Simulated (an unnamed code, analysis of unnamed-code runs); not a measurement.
# Where V_C-Ir_B puts its levels in the gap of MgB2C2 (Pnnm)

Charge states of V_C-Ir_B in MgB2C2 (Pnnm), set against the band edges. Model: a cell of 60 host atoms with 1 site emptied and 1 Ir put on a site of the host.

Calculated with the unnamed code; place-levels on PBEsol runs: charge-transition levels and formation energies with image-charge correction and potential alignment at the atomic sites; PAW set soft_1.

## (1) The starting structure

The cell holds 59 atoms: 12 Mg, 23 B, 23 C and 1 Ir. Its edges and angles: a = 8.528 Å, b = 8.528 Å, c = 8.298 Å, α = 90.0°, β = 90.0°, γ = 65.6°. It derives from MgB2C2 (space group Pnnm). Nearest the centre at fractional (0.598, 0.648, 0.500): Ir28 at 0.79 Å, B48 at 2.08 Å, B29 at 2.08 Å, C59 at 2.09 Å, C39 at 2.09 Å, Mg43 at 2.25 Å, Mg24 at 2.25 Å, Mg22 at 2.77 Å.

As a file:

```xyz
59
Lattice="4.6171 7.1705 0.0000 -4.6171 7.1705 0.0000 0.0000 0.0000 8.2978" Properties=species:S:1:pos:R:3 pbc="T T T"
Mg   -2.3086    3.5853    1.3830
Mg    2.3086    3.5853    1.3830
Mg    0.0000    0.0000    0.0000
Mg    0.0000    7.1705    0.0000
B    -0.5350    5.2316    1.3830
B    -0.5350   12.4022    1.3830
B     0.5350    1.9389    1.3830
B     0.5350    9.1095    1.3830
B    -1.7736    8.8169    0.0000
B     2.8435    8.8169    0.0000
B    -2.8435    5.5242    0.0000
B     1.7736    5.5242    0.0000
C    -0.9958    1.5834    1.3830
C    -0.9958    8.7539    1.3830
C     0.9958    5.5872    1.3830
C     0.9958   12.7577    1.3830
C    -1.3127    5.1686    0.0000
C     3.3044    5.1686    0.0000
C    -3.3044    9.1724    0.0000
C     1.3127    9.1724    0.0000
Mg   -2.3086    3.5853    4.1489
Mg    2.3086    3.5853    4.1489
Mg    0.0000    0.0000    2.7659
Mg    0.0000    7.1705    2.7659
B    -0.5350    5.2316    4.1489
B    -0.5350   12.4022    4.1489
B     0.5350    1.9389    4.1489
Ir    0.5350    9.1095    4.1489
B    -1.7736    8.8169    2.7659
B     2.8435    8.8169    2.7659
B    -2.8435    5.5242    2.7659
B     1.7736    5.5242    2.7659
C    -0.9958    1.5834    4.1489
C     0.9958    5.5872    4.1489
C     0.9958   12.7577    4.1489
C    -1.3127    5.1686    2.7659
C     3.3044    5.1686    2.7659
C    -3.3044    9.1724    2.7659
C     1.3127    9.1724    2.7659
Mg   -2.3086    3.5853    6.9148
Mg    2.3086    3.5853    6.9148
Mg    0.0000    0.0000    5.5318
Mg    0.0000    7.1705    5.5318
B    -0.5350    5.2316    6.9148
B    -0.5350   12.4022    6.9148
B     0.5350    1.9389    6.9148
B     0.5350    9.1095    6.9148
B    -1.7736    8.8169    5.5318
B     2.8435    8.8169    5.5318
B    -2.8435    5.5242    5.5318
B     1.7736    5.5242    5.5318
C    -0.9958    1.5834    6.9148
C    -0.9958    8.7539    6.9148
C     0.9958    5.5872    6.9148
C     0.9958   12.7577    6.9148
C    -1.3127    5.1686    5.5318
C     3.3044    5.1686    5.5318
C    -3.3044    9.1724    5.5318
C     1.3127    9.1724    5.5318
```

Known beforehand: the electronic dielectric constant, (10.49, 6.47, 9.36), and the static one, (15.97, 10.30, 13.23), from a response run on this crystal (DFPT, PBEsol) at that run's own cell.

The cell's shortest repeat is 8.3 Å.

## (2) What was run first

A transition level is the Fermi level at which two charge states cost the same, so each charge needs its own total energy, at its own relaxed structure.

Each atom starts 0.05 Å or so off its site in a random direction: a symmetric start keeps its symmetry, and would miss off-centre moves and Jahn–Teller distortions. Forces are taken at the zone centre alone. The cell holds 1 electron more than the neutral one, with a uniform background that keeps it neutral on the whole. The electron count is odd, so at least one spin is unpaired; this run locks the moment at 1 μB.

The sampling was tested on the host first: at the k-points planned (1x1x1 Gamma-centred) its energy lies -0.011 eV an atom from the dense-mesh value, under the bound of 0.02 eV set for this test; that bounds the host's error, not the defect's.

One state's input; the others differ in charge, spin, start and seed, and in occupations where the table says so.

Input file qm1_M1.relax_smeared/input.yaml:

```yaml
crystal:
  lattice:
    - [4.61713647, 7.17054466, 0.0]
    - [-4.61713647, 7.17054466, 0.0]
    - [0.0, 0.0, 2.76592291]
  atoms:
    - { symbol: Mg, position: [0.0, 0.5, 0.5] }
    - { symbol: Mg, position: [0.5, 0.0, 0.5] }
    - { symbol: Mg, position: [0.0, 0.0, 0.0] }
    - { symbol: Mg, position: [0.5, 0.5, 0.0] }
    - { symbol: B, position: [0.30686821, 0.42273103, 0.5] }
    - { symbol: B, position: [0.80686821, 0.92273103, 0.5] }
    - { symbol: B, position: [0.19313179, 0.07726897, 0.5] }
    - { symbol: B, position: [0.69313179, 0.57726897, 0.5] }
    - { symbol: B, position: [0.42273103, 0.80686821, 0.0] }
    - { symbol: B, position: [0.92273103, 0.30686821, 0.0] }
    - { symbol: B, position: [0.07726897, 0.69313179, 0.0] }
    - { symbol: B, position: [0.57726897, 0.19313179, 0.0] }
    - { symbol: C, position: [0.002565, 0.21825059, 0.5] }
    - { symbol: C, position: [0.502565, 0.71825059, 0.5] }
    - { symbol: C, position: [0.497435, 0.28174941, 0.5] }
    - { symbol: C, position: [0.997435, 0.78174941, 0.5] }
    - { symbol: C, position: [0.21825059, 0.502565, 0.0] }
    - { symbol: C, position: [0.71825059, 0.002565, 0.0] }
    - { symbol: C, position: [0.28174941, 0.997435, 0.0] }
    - { symbol: C, position: [0.78174941, 0.497435, 0.0] }
  supercell: [1, 1, 3]
  defects: [{ vacancy: 33 }, { substitution: { at: 27, symbol: Ir } }]
total_charge: -1
basis:
  ecutwfc: 420
  xc_grid: 2
hamiltonian:
  xc: pbesol
  pseudopotentials: { kind: paw, paw: { folder: soft_1 }, xc_functional: pbe }
kpoints:
  mp_grid: { grid: [1, 1, 1] }
magnetization:
  spin_polarized: true
  initial_magnetization: 1
  spin_locking: { lock_magnetization: hard }
scf:
  occupations: { method: fermi_dirac, width: 0.01 }
  max_iter: 100
output:
  forces: true
  charged_corrections:
    epsilon: [10.49, 6.47, 9.36]
    static_epsilon: [15.97, 10.3, 13.23]
    defect_position: [0.597848, 0.64776, 0.5]
relax:
  f_tol: 0.01
  max_steps: 80
  random_displacement: { amplitude: 0.05, seed: 5011 }
checkpoint:
  write: "../qm1_M1.relax_smeared.run"
  compress: false
  write_wavefunctions: true
  write_every: 100000
```

On the command line:

```bash
dft run input.yaml --threads 4 --pin off --max-ram 7536MiB --backend cpu --events-out ev --progress --plain --runs-dir out
```

The run of this state that the levels use, under PBEsol:

Input file qm1_M1.point/input.yaml:

```yaml
crystal:
  checkpoint: "../qm1_M1.relax_smeared.run"
  host: checkpoint
total_charge: -1
basis:
  ecutwfc: 420
  xc_grid: 2
hamiltonian:
  xc: pbesol
  pseudopotentials: { kind: paw, paw: { folder: soft_1 }, xc_functional: pbe }
kpoints:
  mp_grid: { grid: [1, 1, 1] }
magnetization:
  spin_polarized: true
  initial_magnetization: 1
  spin_locking: { lock_magnetization: hard }
scf:
  occupations: { method: fermi_dirac, width: 0.01 }
  max_iter: 100
output:
  forces: true
  eigenvalues: true
  charged_corrections:
    epsilon: [10.49, 6.47, 9.36]
    static_epsilon: [15.97, 10.3, 13.23]
    defect_position: [0.597848, 0.64776, 0.5]
  eigenstates: { localisation: true }
  populations: true
  efg: {}
checkpoint:
  read: "../qm1_M1.relax_smeared.run"
  write: "../qm1_M1.point.run"
  compress: false
  write_wavefunctions: false
  write_every: 100000
```

Relaxations under PBEsol at the zone centre alone; times on 4 threads of Arm Neoverse V1, shared host:

| charge | moment (μB) | occupations | outcome | steps | largest displacement against the far atoms (Å) | time |
| --- | --- | --- | --- | --- | --- | --- |
| −1 | 1 | fermi-dirac | converged | 14 | 0.73 | 93 s |
| 0 | 0 | fermi-dirac | converged | 14 | 0.72 | 37 s |
| 0 | 2 | fermi-dirac | converged | 9 | 0.68 | 58 s |

Single points under PBEsol at the zone centre alone; times on 4 threads of Arm Neoverse V1, shared host:

| charge | moment (μB) | occupations | outcome | time |
| --- | --- | --- | --- | --- |
| −1 | 1 | fermi-dirac | converged | 10 s |
| 0 | 0 | fermi-dirac | converged | 2.7 s |
| 0 | 2 | fermi-dirac | converged | 11 s |

Distances (Å) from the ideal centre to the nearest atoms after relaxation with PBEsol:

| charge | moment (μB) | 1. | 2. | 3. | 4. | 5. | 6. |
| --- | --- | --- | --- | --- | --- | --- | --- |
| −1 | 1 | Ir 0.29 | B 2.04 | B 2.06 | C 2.15 | C 2.17 | Mg 2.26 |
| 0 | 0 | Ir 0.34 | B 2.04 | C 2.10 | B 2.10 | C 2.21 | Mg 2.26 |
| 0 | 2 | Ir 0.32 | B 2.05 | B 2.05 | C 2.15 | C 2.15 | Mg 2.29 |

## (3) place-levels, PBEsol

A charged cell interacts with its images and the background, and its potential has another zero than the host's. place-levels removes the first by a point-charge model, screened by the static dielectric constant since the ions have relaxed around the charge, and the second by comparing potentials at atoms far from the defect.

The host is a run of the defect-free crystal in the same cutoffs, grids and k-points, so that basis and sampling errors cancel in part in the differences. Its band edges come from a run of the primitive cell that searches the zone for them. The host is run in a cell of 20 atoms on a matching mesh. Chemical potentials are energies per atom of C (diamond), B (alpha-rhombohedral (B12)) and Ir (fcc), run with the same functional and cutoff. Carbon is taken as diamond, which semilocal functionals can put about 0.1 eV an atom over graphite.

Input file levels.point.yaml:

```yaml
host:
  run: host.point.run
  levels_from: { run: edges.point.run }
states: [qm1_M1.point.run, q0.point.run, q0_M2.point.run]
geometry_from:
  qm1_M1.point.run: qm1_M1.relax_smeared.run
  q0.point.run: q0.relax_smeared.run
  q0_M2.point.run: q0_M2.relax_smeared.run
  host.point.run: host.relax.run
chemical_potentials:
  C:
    energy: -246.668769
    dataset: "<sha256 of the dataset>"
  B:
    energy: -152.669504
    dataset: <sha256 of the dataset>
  Ir:
    energy: -11800.445807
    dataset: <sha256 of the dataset>
epsilon: [10.49, 6.47, 9.36]
static_epsilon: [15.97, 10.3, 13.23]
vertical:
  - { from: qm1_M1.point.run, to: qm1_M1.point_neutral.run }
```

On the command line:

```bash
dft place-levels levels.point.yaml -- --threads 4 --pin off --max-ram 7536MiB
```

Numbers of over 12 decimals in the logs are rounded to 6 here.

Output:

```text
[... repeated set-up lines and file paths are left out, and long positions are rounded to six places ...]
(0/-1) 1.119 eV above the valence edge, 0.135 eV under the conduction edge
formation energy of charge 0: +3.533 eV with the Fermi level at the valence edge
formation energy of charge -1: +4.652 eV with the Fermi level at the valence edge
vertical -1 to 0: no energy, since no alignment is typed
  the change from vertical[0].from (qm1_M1.point.run) to vertical[0].to (qm1_M1.point_neutral.run): by its potential at epsilon [10.49, 6.47, 9.36] it stands at 0.610 0.638 0.492, with an rms radius of about 2.9 Å (1.5 1.6 1.9 Å across the planes of the [...]
  edges by pbesol of host.levels_from (edges.point.run), its mesh sampled to repeats of 27.66 Å (the valence edge +0.052 eV and the conduction edge -0.169 eV from those of the host's own run), gap 1.254 eV; the host is sampled to repeats of 8.30 Å
  the defect's cells are sampled to repeats of 8.30 Å, like sampling
  charge 0: +0.000 eV for its dipole among its images, +0.022 omitted
  charge -1: -43926.6415 eV with its correction of -0.195 eV, at epsilon [15.97, 10.3, 13.23], aligned at sites: +0.3888 eV, mean over 32 atomic sites at or beyond 4.15 Å from the defect at [0.5978, 0.6478, 0.5000], with +0.000000 for the charge's moments and [...]
  charge 0: states[2] (q0_M2.point.run) stands 0.928 eV higher, with a moment of 2.00 μB against 0.00
  of states[1] (q0.point.run): its only k-point is the zone centre, where a defect's energies can be off by tenths of an eV or more: see "From the zone centre to a mesh" in the quickstart; [...]
  of states[0] (qm1_M1.point.run): it parts from the run at its places by a charge that spreads by about 1.9 Å along one vector (1.4 Å or more is wide), by its potential at epsilon [10.49, 6.47, 9.36], taken for that of held ions (one typed too small widens [...]
  of states[2] (q0_M2.point.run): its only k-point is the zone centre, where a defect's energies can be off by tenths of an eV or more: see "From the zone centre to a mesh" in the quickstart; [...]
  of vertical[0].from (qm1_M1.point.run): its only k-point is the zone centre, where a defect's energies can be off by tenths of an eV or more: see "From the zone centre to a mesh" in the quickstart; [...]
  of vertical[0].to (qm1_M1.point_neutral.run): its only k-point is the zone centre, where a defect's energies can be off by tenths of an eV or more: see "From the zone centre to a mesh" in the quickstart; [...]
```

Wall time 0.28 s (4 threads of Arm Neoverse V1, shared host).

Levels between the charges placed, in eV above the valence top:

|  | gap (eV) | (0/−1) |
| --- | --- | --- |
| PBEsol | 1.25 | 1.12 |

Corrections by state:

| charge | moment (μB) | image terms and alignment (eV) | band filling (eV) | ε used | over the lowest of its charge, as the program ranks them, band filling apart (eV) |
| --- | --- | --- | --- | --- | --- |
| 0 | 0.0 | 0.000 | - | - | 0.000 |
| −1 | 1.0 | -0.195 | - | principal values (10.30, 13.23, 15.97) | 0.000 |
| 0 | 2.0 | 0.000 | - | - | 0.928 |

The charged structures listed were also run neutral, and place-levels reads from each pair, by the potential or the spins, how wide the charge is by which they differ; that can be the carrier of either run.

| charge | rms radius (Å) | spread where it is widest against the cell (Å) | wide from (Å) | reading |
| --- | --- | --- | --- | --- |
| −1 | 2.9 | 1.91 | 1.44 | wide |

The neutral runs of these pairs need not share the spin of the lowest neutral state, and very wide values only mean spread over the cell.

From the program's caveats on the states, each cut to its opening words:

- charge 0, −1 (1 μB), 0 (2 μB): its only k-point is the zone centre, where a defect's energies can be off by tenths of an eV or more
- charge 0: its displacements don't fall off away from the defect: farther atoms stand 0.032 Å off the host's places
- charge −1 (1 μB): it parts from the run at its places by a charge that spreads by about 1.9 Å along one vector (1.4 Å or more is wide), by its potential at epsilon [10.49, 6.47, [...]
- charge −1 (1 μB): its displacements don't fall off away from the defect: farther atoms stand 0.041 Å off the host's places
- charge −1 (1 μB), 0 (2 μB): flagged: stability check not made
- charge 0 (2 μB): its displacements don't fall off away from the defect: farther atoms stand 0.028 Å off the host's places
- charge 0 (2 μB): its moments are held at its close (magnetization.spin_locking), by a field of 0.258 eV a Bohr magneton, and its energy and levels are of the state that this [...]

Chemical potentials of the elements' reference phases, run alike. Formation energies (elemental references), with the Fermi level at the valence top and at the conduction bottom (gap 1.25 eV):

| charge | at valence top (eV) | at conduction bottom (eV) | correction included (eV) |
| --- | --- | --- | --- |
| 0 | 3.53 | 3.53 | 0.00 |
| −1 | 4.65 | 3.40 | -0.20 |

| Fermi level (eV) | lowest formation energy (eV) |
| --- | --- |
| 0.00 | 3.53 |
| 0.11 | 3.53 |
| 0.23 | 3.53 |
| 0.34 | 3.53 |
| 0.46 | 3.53 |
| 0.57 | 3.53 |
| 0.68 | 3.53 |
| 0.80 | 3.53 |
| 0.91 | 3.53 |
| 1.03 | 3.53 |
| 1.14 | 3.51 |
| 1.25 | 3.40 |

## (4) Summary of results

```json
{
  "gap of the host": "1.25 eV (PBEsol)",
  "level (0/minus 1)": "1.12 eV above the valence top",
  "lowest of the charges placed, just above the valence top (0.02 eV)": "0",
  "lowest of the charges placed, just below the conduction bottom (0.02 eV)": "−1",
  "lowest formation energy at mid-gap of the charges run, elemental references": "3.53 eV"
}
```

What this shows: Of the charges placed (−1 and 0), the lowest changes at 1.12 eV (0/−1) above the valence top, in a gap of 1.25 eV. (0/−1) lies nearer to a band edge than the share of the finite-size correction in it (0.20 eV), and that correction holds for a localised charge alone. (0/−1) lies 0.13 eV from a band edge, less than the doubt on such levels. Charges above 0 and below −1 were not placed, so these runs say nothing of levels that involve them. States placed: 0 at 0 μB and 2 μB; −1 at 1 μB. Other spin states or structures, where not listed, weren't placed. Ir is taken at its element; compounds, which aren't counted here, bound the chemical potentials and would shift these formation energies. Keep in mind: sampling at the zone centre alone can move energies of charged and open-shell states by tenths of an eV or more in cells of this size; the images are only 8.3 Å apart; PBEsol makes the gap too small and tends to spread out bound carriers; spin–orbit coupling, which can matter with heavy atoms, is left out.

[Logs are printed without paths, hosts, clocks, repeated set-up lines and the standing remarks that a program may print on its own settings, such as how far it seeks lower states.]

[Hosts, paths, dates, database ids (printed as entryN), source tags and the programs' standing remarks are cut or masked in the printed files.]

[Where a table of states has a column of steps, it counts the stored structures, which are thinned; the runs took as many ionic steps or more.]

[A defect's name tells the site on which it was built; relaxed atoms can leave that site.]

[For some hosts the program warned that the k-mesh of the response run may be too coarse for force constants and the static dielectric constant; such warnings are not shown here.]
